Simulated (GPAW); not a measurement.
# KF (Carobbiite): changed settings of a GW run in GPAW

What do changed inputs do to GW on KF (Carobbiite)?

Program: GPAW 26.7.0. Level of theory: PBE and many-body steps on it, plane waves. Results are calculated unless marked as measured.

## (1) The structure

Symmetry: Fm-3m, No. 225, cubic system. The conventional cell has a = 5.344 Å, b = 5.344 Å, c = 5.344 Å, α = 90.00°, β = 90.00°, γ = 90.00°. Nearest to K lie 6 F at 2.67 Å. Nearest to F lie 6 K at 2.67 Å. Farther neighbours and most contacts between anions are not listed.

As a file:

```cif
data_structure
_symmetry_space_group_name_H-M 'P 1'
_symmetry_Int_Tables_number 1
_cell_length_a 3.7786
_cell_length_b 3.7786
_cell_length_c 3.7786
_cell_angle_alpha 60.000
_cell_angle_beta 60.000
_cell_angle_gamma 60.000
_cell_volume 38.15
loop_
_atom_site_label
_atom_site_type_symbol
_atom_site_fract_x
_atom_site_fract_y
_atom_site_fract_z
_atom_site_occupancy
K1 K 0.00000 0.00000 0.00000 1
F2 F 0.50000 0.50000 0.50000 1
```

The cell and positions come from the Crystallography Open Database and are kept as given unless a step says otherwise.

## (2) Base

This step: GPAW 26.7.0; G0W0 on PBE, plane waves, PAW.

Now the one-shot GW correction: screening in the RPA, then the self-energy of the levels asked for.

The input, run.py:

```python
import json
import numpy as np
from gpaw.mpi import world
from gpaw.response.g0w0 import G0W0

gw = G0W0('full.gpw',
    filename='gw',
    kpts=[0],
    bands=(6, 10),
    ecut=100,
    nbands=86,
    integrate_gamma='WS',
    ppa=True)
gw.calculate()
res = {mode: {k: v for k, v in r.items() if k != 'sigma_eskwn'}
       for mode, r in gw.all_results.items()}

if world.rank == 0:
    with open('result.json', 'w') as f:
        json.dump(res, f, default=lambda x: x.tolist())
```

The run is started by

```
$ mpirun -n 4 gpaw python run.py
```

Numbers of over 12 decimals in the logs are rounded to 6 here.

Log:

```text
Using integrator: PointIntegrator
FrequencyGridDescriptor(from 0.000+0.000j to 0.000+27.211j eV, 2 points)
Nonperiodic BCs:  [False False False]
Using integrator: PointIntegrator
FrequencyGridDescriptor(from 0.000+0.000j to 0.000+27.211j eV, 2 points)
Nonperiodic BCs:  [False False False]
  ___  _ _ _
 |   || | | |
 | | || | | |
 |__ ||_____|
 |___|

BZ k-points: Symmetries present (total): 48

  [... matrices ...]
216 k-points: 6 x 6 x 6 Monkhorst-Pack grid + [1/12,1/12,1/12]
16 k-points in the irreducible part of the Brillouin zone
       k-points in crystal coordinates                weights
   0:     0.00000000    0.00000000    0.00000000          1/216
   1:     0.16666667    0.16666667    0.00000000          6/216
   2:     0.16666667    0.16666667    0.16666667          8/216
   3:     0.33333333    0.16666667    0.16666667         12/216
   4:     0.33333333    0.33333333   -0.33333333         12/216
   5:     0.33333333    0.33333333    0.00000000          6/216
   6:     0.33333333    0.33333333    0.16666667         24/216
   7:     0.33333333    0.33333333    0.33333333          8/216
   8:     0.50000000    0.33333333   -0.33333333         24/216
   9:     0.50000000    0.33333333   -0.16666667         12/216
          ...
  15:     0.50000000    0.50000000    0.50000000          4/216

Distributing spins, k-points and bands (1 x 1 x 4) over 4 processes
Number of blocks: 1

Quasi particle states:
k-points (IBZ indices): [0]
Band range: (6, 10)
  [... matrices ...]
Computational parameters:
Plane wave cut-off: 100 eV
Number of bands: 86
Coulomb cutoff: None
Broadening: 0.1 eV

fxc modes: GW
Kernel: RPA
Using Godby-Needs plasmon-pole approximation:
  Fitting energy: i*E0, E0 = 1.000 Hartree
Summing all q:

Calculating screened Coulomb potential
No Coulomb truncation
FrequencyGridDescriptor(from 0.000+0.000j to 0.000+27.211j eV, 2 points)
Removing empty qpoint cache files...

Calculating chi0 body with:
    Ground state adapter containing:
    Number of spins: 1
    Number of kpoints: 216
    Number of irreducible kpoints: 16
    Number of completely occupied states: 8
    Number of partially occupied states: 8
    Occupied states memory: 1.6875 M / cpu

    Linear response parametrization:
    q_c: [1.3877787807814457e-17, 1.3877787807814457e-17, 1.3877787807814457e-17]
    Number of frequency points: 2
    Planewave cutoff: 100.0
    Number of bands: 86
    Number of planewaves: 65
    Broadening (eta): 1e-06
    comm.size: 4
    kncomm.size: 4
    blockcomm.size: 1

    Memory estimate of potentially large arrays:
        chi0_wGG: 0.128937 M / cpu
Integrating chi0 body.

Symmetries of q_c:
    Direct symmetries (Uq -> q): 48
    Indirect symmetries (TUq -> q): 0
In total 48 allowed symmetries.

  [... matrices ...]
16 groups of equivalent kpoints. 92.592593% reduction.

Integral kind: response function
Integrating chi0 head and wings.

Symmetries of q_c:
    Direct symmetries (Uq -> q): 48
    Indirect symmetries (TUq -> q): 0
In total 48 allowed symmetries.

  [... matrices ...]
16 groups of equivalent kpoints. 92.592593% reduction.

Integral kind: response function wings

Calculating chi0 body with:
    Ground state adapter containing:
    Number of spins: 1
    Number of kpoints: 216
    Number of irreducible kpoints: 16
    Number of completely occupied states: 8
    Number of partially occupied states: 8
[... the further q-points ...]

Results:
f:      Occupation numbers
eps:     KS-eigenvalues [eV]
vxc:     KS vxc [eV]
exx:     Exact exchange [eV]
sigma:   Self-energies [eV]
dsigma:  Self-energy derivatives
Z:       Renormalization factors
qp:      QP-energies [eV]

k-point 0 (0): (0.000, 0.000, 0.000)                GW
band       f     eps     vxc     exx   sigma  dsigma       Z      qp
                                                                   GW
   6   1.000  -0.351 -23.011 -30.632   4.782  -0.233   0.811  -2.654
   7   1.000  -0.351 -23.011 -30.632   4.782  -0.233   0.811  -2.654
   8   0.000   5.830  -8.812  -4.829  -2.816  -0.110   0.901   6.881
   9   0.000  10.304 -11.318  -5.387  -2.991  -0.117   0.895  12.936
```

It took 58 s on 4 MPI ranks of Arm Neoverse V2, shared host; peak memory 1.4 GiB.

This step gave:

```
G0W0 gap on the points computed              : 9.535 eV
least direct G0W0 gap on the computed points : 9.535 eV
Z at the valence top                         : 0.8110
Z at the conduction bottom                   : 0.9011
starting gap on the mesh                     : 6.182 eV
k of the valence top                         : 0, 0, 0
k of the conduction bottom                   : 0, 0, 0
```

The gap on the mesh goes from 6.18 eV to 9.54 eV, a correction of +3.35 eV.

## (3) Fit frequency of the plasmon pole

Edit run.py of step 2 so:

```diff
@@ -12,3 +12,4 @@
     integrate_gamma='WS',
-    ppa=True)
+    ppa=True,
+    E0=50.0)
 gw.calculate()
```

The run is started by

```
$ mpirun -n 4 gpaw python run.py
```

Log:

```text
Using integrator: PointIntegrator
FrequencyGridDescriptor(from 0.000+0.000j to 0.000+50.000j eV, 2 points)
Nonperiodic BCs:  [False False False]
Using integrator: PointIntegrator
FrequencyGridDescriptor(from 0.000+0.000j to 0.000+50.000j eV, 2 points)
Nonperiodic BCs:  [False False False]
  ___  _ _ _
 |   || | | |
 | | || | | |
 |__ ||_____|
 |___|

BZ k-points: Symmetries present (total): 48

  [... matrices ...]
216 k-points: 6 x 6 x 6 Monkhorst-Pack grid + [1/12,1/12,1/12]
16 k-points in the irreducible part of the Brillouin zone
       k-points in crystal coordinates                weights
   0:     0.00000000    0.00000000    0.00000000          1/216
   1:     0.16666667    0.16666667    0.00000000          6/216
   2:     0.16666667    0.16666667    0.16666667          8/216
[...]
9:     0.50000000    0.33333333   -0.16666667         12/216
          ...
  15:     0.50000000    0.50000000    0.50000000          4/216

Distributing spins, k-points and bands (1 x 1 x 4) over 4 processes
Number of blocks: 1

Quasi particle states:
k-points (IBZ indices): [0]
Band range: (6, 10)
  [... matrices ...]
Computational parameters:
Plane wave cut-off: 100 eV
Number of bands: 86
Coulomb cutoff: None
Broadening: 0.1 eV

fxc modes: GW
Kernel: RPA
Using Godby-Needs plasmon-pole approximation:
  Fitting energy: i*E0, E0 = 1.837 Hartree
Summing all q:

Calculating screened Coulomb potential
No Coulomb truncation
FrequencyGridDescriptor(from 0.000+0.000j to 0.000+50.000j eV, 2 points)
Removing empty qpoint cache files...

Calculating chi0 body with:
    Ground state adapter containing:
    Number of spins: 1
    Number of kpoints: 216
    Number of irreducible kpoints: 16
    Number of completely occupied states: 8
    Number of partially occupied states: 8
    Occupied states memory: 1.6875 M / cpu

    Linear response parametrization:
    q_c: [1.3877787807814457e-17, 1.3877787807814457e-17, 1.3877787807814457e-17]
    Number of frequency points: 2
    Planewave cutoff: 100.0
    Number of bands: 86
    Number of planewaves: 65
    Broadening (eta): 1e-06
    comm.size: 4
    kncomm.size: 4
    blockcomm.size: 1

    Memory estimate of potentially large arrays:
        chi0_wGG: 0.128937 M / cpu
Integrating chi0 body.

Symmetries of q_c:
    Direct symmetries (Uq -> q): 48
    Indirect symmetries (TUq -> q): 0
In total 48 allowed symmetries.

  [... matrices ...]
16 groups of equivalent kpoints. 92.592593% reduction.

Integral kind: response function
Integrating chi0 head and wings.

Symmetries of q_c:
    Direct symmetries (Uq -> q): 48
    Indirect symmetries (TUq -> q): 0
In total 48 allowed symmetries.

  [... matrices ...]
16 groups of equivalent kpoints. 92.592593% reduction.

Integral kind: response function wings

Calculating chi0 body with:
    Ground state adapter containing:
    Number of spins: 1
    Number of kpoints: 216
    Number of irreducible kpoints: 16
    Number of completely occupied states: 8
    Number of partially occupied states: 8
[... the further q-points ...]

Results:
f:      Occupation numbers
eps:     KS-eigenvalues [eV]
vxc:     KS vxc [eV]
exx:     Exact exchange [eV]
sigma:   Self-energies [eV]
dsigma:  Self-energy derivatives
Z:       Renormalization factors
qp:      QP-energies [eV]

k-point 0 (0): (0.000, 0.000, 0.000)                GW
band       f     eps     vxc     exx   sigma  dsigma       Z      qp
                                                                   GW
   6   1.000  -0.351 -23.011 -30.632   4.771  -0.232   0.812  -2.665
   7   1.000  -0.351 -23.011 -30.632   4.771  -0.232   0.812  -2.665
   8   0.000   5.830  -8.812  -4.829  -2.852  -0.102   0.908   6.857
   9   0.000  10.304 -11.318  -5.387  -3.043  -0.107   0.903  12.913
```

The job ended after 58 s (4 MPI ranks; peak memory 1.3 GiB; 3.9 min of CPU time).

This step gave:

- G0W0 gap on the points computed: 9.522 eV
- least direct G0W0 gap on the computed points: 9.522 eV
- Z at the valence top: 0.8117
- Z at the conduction bottom: 0.9077
- starting gap on the mesh: 6.182 eV
- k of the valence top: 0, 0, 0
- k of the conduction bottom: 0, 0, 0

Against G0W0 in GPAW (6×6×6 mesh, 86 bands, screening to 100 eV, Godby-Needs plasmon pole), the gap moves by −0.013 eV.

## (4) Treatment of q = 0

Edit run.py of step 3 so:

```diff
@@ -11,5 +11,4 @@
     nbands=86,
-    integrate_gamma='WS',
-    ppa=True,
-    E0=50.0)
+    integrate_gamma='reciprocal',
+    ppa=True)
 gw.calculate()
```

The run is started by

```
$ mpirun -n 4 gpaw python run.py
```

Log:

```text
Using integrator: PointIntegrator
FrequencyGridDescriptor(from 0.000+0.000j to 0.000+27.211j eV, 2 points)
Nonperiodic BCs:  [False False False]
Using integrator: PointIntegrator
FrequencyGridDescriptor(from 0.000+0.000j to 0.000+27.211j eV, 2 points)
Nonperiodic BCs:  [False False False]
  ___  _ _ _
 |   || | | |
 | | || | | |
 |__ ||_____|
 |___|

BZ k-points: Symmetries present (total): 48

  [... matrices ...]
216 k-points: 6 x 6 x 6 Monkhorst-Pack grid + [1/12,1/12,1/12]
16 k-points in the irreducible part of the Brillouin zone
[...]
Results:
f:      Occupation numbers
eps:     KS-eigenvalues [eV]
vxc:     KS vxc [eV]
exx:     Exact exchange [eV]
sigma:   Self-energies [eV]
dsigma:  Self-energy derivatives
Z:       Renormalization factors
qp:      QP-energies [eV]

k-point 0 (0): (0.000, 0.000, 0.000)                GW
band       f     eps     vxc     exx   sigma  dsigma       Z      qp
                                                                   GW
   6   1.000  -0.351 -23.011 -30.632   4.664  -0.228   0.814  -2.759
   7   1.000  -0.351 -23.011 -30.632   4.664  -0.228   0.814  -2.759
   8   0.000   5.830  -8.812  -4.829  -2.704  -0.105   0.905   6.987
   9   0.000  10.304 -11.318  -5.387  -2.874  -0.113   0.899  13.052
```

Run time: 59 s. Hardware: 4 MPI ranks; peak memory 1.1 GiB.

Numbers from this step:

```
G0W0 gap on the points computed              : 9.746 eV
least direct G0W0 gap on the computed points : 9.746 eV
starting gap on the mesh                     : 6.182 eV
k of the valence top                         : 0, 0, 0
k of the conduction bottom                   : 0, 0, 0
```

Against G0W0 in GPAW (6×6×6 mesh, 86 bands, screening to 100 eV, Godby-Needs plasmon pole), the gap moves by +0.211 eV.

## (5) Low response cutoff

Edit run.py of step 4 so:

```diff
@@ -9,5 +9,5 @@
     bands=(6, 10),
-    ecut=100,
+    ecut=20,
     nbands=86,
-    integrate_gamma='reciprocal',
+    integrate_gamma='WS',
     ppa=True)
```

The run is started by

```
$ mpirun -n 4 gpaw python run.py
```

Log:

```text
Using integrator: PointIntegrator
FrequencyGridDescriptor(from 0.000+0.000j to 0.000+27.211j eV, 2 points)
Nonperiodic BCs:  [False False False]
Using integrator: PointIntegrator
FrequencyGridDescriptor(from 0.000+0.000j to 0.000+27.211j eV, 2 points)
Nonperiodic BCs:  [False False False]
  ___  _ _ _
 |   || | | |
 | | || | | |
 |__ ||_____|
 |___|

BZ k-points: Symmetries present (total): 48

  [... matrices ...]
216 k-points: 6 x 6 x 6 Monkhorst-Pack grid + [1/12,1/12,1/12]
16 k-points in the irreducible part of the Brillouin zone
       k-points in crystal coordinates                weights
   0:     0.00000000    0.00000000    0.00000000          1/216
   1:     0.16666667    0.16666667    0.00000000          6/216
   2:     0.16666667    0.16666667    0.16666667          8/216
[...]
9:     0.50000000    0.33333333   -0.16666667         12/216
          ...
  15:     0.50000000    0.50000000    0.50000000          4/216

Distributing spins, k-points and bands (1 x 1 x 4) over 4 processes
Number of blocks: 1

Quasi particle states:
k-points (IBZ indices): [0]
Band range: (6, 10)
  [... matrices ...]
Computational parameters:
Plane wave cut-off: 20 eV
Number of bands: 86
Coulomb cutoff: None
Broadening: 0.1 eV

fxc modes: GW
Kernel: RPA
Using Godby-Needs plasmon-pole approximation:
  Fitting energy: i*E0, E0 = 1.000 Hartree
Summing all q:

Calculating screened Coulomb potential
No Coulomb truncation
FrequencyGridDescriptor(from 0.000+0.000j to 0.000+27.211j eV, 2 points)
Removing empty qpoint cache files...

Calculating chi0 body with:
    Ground state adapter containing:
    Number of spins: 1
    Number of kpoints: 216
    Number of irreducible kpoints: 16
    Number of completely occupied states: 8
    Number of partially occupied states: 8
    Occupied states memory: 1.6875 M / cpu

    Linear response parametrization:
    q_c: [1.3877787807814457e-17, 1.3877787807814457e-17, 1.3877787807814457e-17]
    Number of frequency points: 2
    Planewave cutoff: 20.0
    Number of bands: 86
    Number of planewaves: 9
    Broadening (eta): 1e-06
    comm.size: 4
    kncomm.size: 4
    blockcomm.size: 1

    Memory estimate of potentially large arrays:
        chi0_wGG: 0.00247192 M / cpu
Integrating chi0 body.

Symmetries of q_c:
    Direct symmetries (Uq -> q): 48
    Indirect symmetries (TUq -> q): 0
In total 48 allowed symmetries.

  [... matrices ...]
16 groups of equivalent kpoints. 92.592593% reduction.

Integral kind: response function
Integrating chi0 head and wings.

Symmetries of q_c:
    Direct symmetries (Uq -> q): 48
    Indirect symmetries (TUq -> q): 0
In total 48 allowed symmetries.

  [... matrices ...]
16 groups of equivalent kpoints. 92.592593% reduction.

Integral kind: response function wings

Calculating chi0 body with:
    Ground state adapter containing:
    Number of spins: 1
    Number of kpoints: 216
    Number of irreducible kpoints: 16
    Number of completely occupied states: 8
    Number of partially occupied states: 8
[... the further q-points ...]

Results:
f:      Occupation numbers
eps:     KS-eigenvalues [eV]
vxc:     KS vxc [eV]
exx:     Exact exchange [eV]
sigma:   Self-energies [eV]
dsigma:  Self-energy derivatives
Z:       Renormalization factors
qp:      QP-energies [eV]

k-point 0 (0): (0.000, 0.000, 0.000)                GW
band       f     eps     vxc     exx   sigma  dsigma       Z      qp
                                                                   GW
   6   1.000  -0.351 -23.011 -30.632   3.341  -0.166   0.858  -4.024
   7   1.000  -0.351 -23.011 -30.632   3.341  -0.166   0.858  -4.024
   8   0.000   5.830  -8.812  -4.829  -3.085  -0.115   0.897   6.636
   9   0.000  10.304 -11.318  -5.387  -2.953  -0.115   0.896  12.973
```

Elapsed: 54 s, on 4 MPI ranks; peak memory 1 GiB; 3.6 min of CPU time.

Numbers from this step:

| Property | Result |
| --- | --- |
| G0W0 gap on the points computed | 10.66 eV |
| least direct G0W0 gap on the computed points | 10.66 eV |
| Z at the valence top | 0.8580 |
| Z at the conduction bottom | 0.8972 |
| starting gap on the mesh | 6.182 eV |
| k of the valence top | 0, 0, 0 |
| k of the conduction bottom | 0, 0, 0 |

## (6) Fewer bands

Edit run.py of step 5 so:

```diff
@@ -9,4 +9,4 @@
     bands=(6, 10),
-    ecut=20,
-    nbands=86,
+    ecut=100,
+    nbands=18,
     integrate_gamma='WS',
```

The run is started by

```
$ mpirun -n 4 gpaw python run.py
```

Log:

```text
Using integrator: PointIntegrator
FrequencyGridDescriptor(from 0.000+0.000j to 0.000+27.211j eV, 2 points)
Nonperiodic BCs:  [False False False]
Using integrator: PointIntegrator
FrequencyGridDescriptor(from 0.000+0.000j to 0.000+27.211j eV, 2 points)
Nonperiodic BCs:  [False False False]
  ___  _ _ _
 |   || | | |
 | | || | | |
 |__ ||_____|
 |___|

BZ k-points: Symmetries present (total): 48

  [... matrices ...]
216 k-points: 6 x 6 x 6 Monkhorst-Pack grid + [1/12,1/12,1/12]
16 k-points in the irreducible part of the Brillouin zone
       k-points in crystal coordinates                weights
   0:     0.00000000    0.00000000    0.00000000          1/216
   1:     0.16666667    0.16666667    0.00000000          6/216
   2:     0.16666667    0.16666667    0.16666667          8/216
[...]
9:     0.50000000    0.33333333   -0.16666667         12/216
          ...
  15:     0.50000000    0.50000000    0.50000000          4/216

Distributing spins, k-points and bands (1 x 1 x 4) over 4 processes
Number of blocks: 1

Quasi particle states:
k-points (IBZ indices): [0]
Band range: (6, 10)
  [... matrices ...]
Computational parameters:
Plane wave cut-off: 100 eV
Number of bands: 18
Coulomb cutoff: None
Broadening: 0.1 eV

fxc modes: GW
Kernel: RPA
Using Godby-Needs plasmon-pole approximation:
  Fitting energy: i*E0, E0 = 1.000 Hartree
Summing all q:

Calculating screened Coulomb potential
No Coulomb truncation
FrequencyGridDescriptor(from 0.000+0.000j to 0.000+27.211j eV, 2 points)
Removing empty qpoint cache files...

Calculating chi0 body with:
    Ground state adapter containing:
    Number of spins: 1
    Number of kpoints: 216
    Number of irreducible kpoints: 16
    Number of completely occupied states: 8
    Number of partially occupied states: 8
    Occupied states memory: 1.6875 M / cpu

    Linear response parametrization:
    q_c: [1.3877787807814457e-17, 1.3877787807814457e-17, 1.3877787807814457e-17]
    Number of frequency points: 2
    Planewave cutoff: 100.0
    Number of bands: 18
    Number of planewaves: 65
    Broadening (eta): 1e-06
    comm.size: 4
    kncomm.size: 4
    blockcomm.size: 1

    Memory estimate of potentially large arrays:
        chi0_wGG: 0.128937 M / cpu
Integrating chi0 body.

Symmetries of q_c:
    Direct symmetries (Uq -> q): 48
    Indirect symmetries (TUq -> q): 0
In total 48 allowed symmetries.

  [... matrices ...]
16 groups of equivalent kpoints. 92.592593% reduction.

Integral kind: response function
Integrating chi0 head and wings.

Symmetries of q_c:
    Direct symmetries (Uq -> q): 48
    Indirect symmetries (TUq -> q): 0
In total 48 allowed symmetries.

  [... matrices ...]
16 groups of equivalent kpoints. 92.592593% reduction.

Integral kind: response function wings

Calculating chi0 body with:
    Ground state adapter containing:
    Number of spins: 1
    Number of kpoints: 216
    Number of irreducible kpoints: 16
    Number of completely occupied states: 8
    Number of partially occupied states: 8
[... the further q-points ...]

Results:
f:      Occupation numbers
eps:     KS-eigenvalues [eV]
vxc:     KS vxc [eV]
exx:     Exact exchange [eV]
sigma:   Self-energies [eV]
dsigma:  Self-energy derivatives
Z:       Renormalization factors
qp:      QP-energies [eV]

k-point 0 (0): (0.000, 0.000, 0.000)                GW
band       f     eps     vxc     exx   sigma  dsigma       Z      qp
                                                                   GW
   6   1.000  -0.351 -23.011 -30.632   5.095  -0.254   0.797  -2.366
   7   1.000  -0.351 -23.011 -30.632   5.095  -0.254   0.797  -2.366
   8   0.000   5.830  -8.812  -4.829  -2.073  -0.101   0.908   7.564
   9   0.000  10.304 -11.318  -5.387  -1.859  -0.106   0.904  13.985
```

The job ended after 15 s (4 MPI ranks; peak memory 1.4 GiB; 59 s of CPU time).

This step gave:

```yaml
g0w0_gap_on_the_points_computed: 9.930 eV
least_direct_g0w0_gap_on_the_computed_points: 9.930 eV
z_at_the_valence_top: 0.7972
z_at_the_conduction_bottom: 0.9079
starting_gap_on_the_mesh: 6.182 eV
k_of_the_valence_top: 0, 0, 0
k_of_the_conduction_bottom: 0, 0, 0
```

(Part 1 of 2 ends here.)

[Paths, hosts, dates, memory and timing lines, banners, echoed tables and standing remarks are left out of the program output.]

[Logs are printed without paths, hosts, clocks, repeated set-up lines and the standing remarks that a program may print on its own settings, such as how far it seeks lower states.]

[Runs of the session that timed out or met a known fault of the program may be left out.]

[Hosts, paths, dates, database ids (printed as entryN), source tags and the programs' standing remarks are cut or masked in the printed files.]
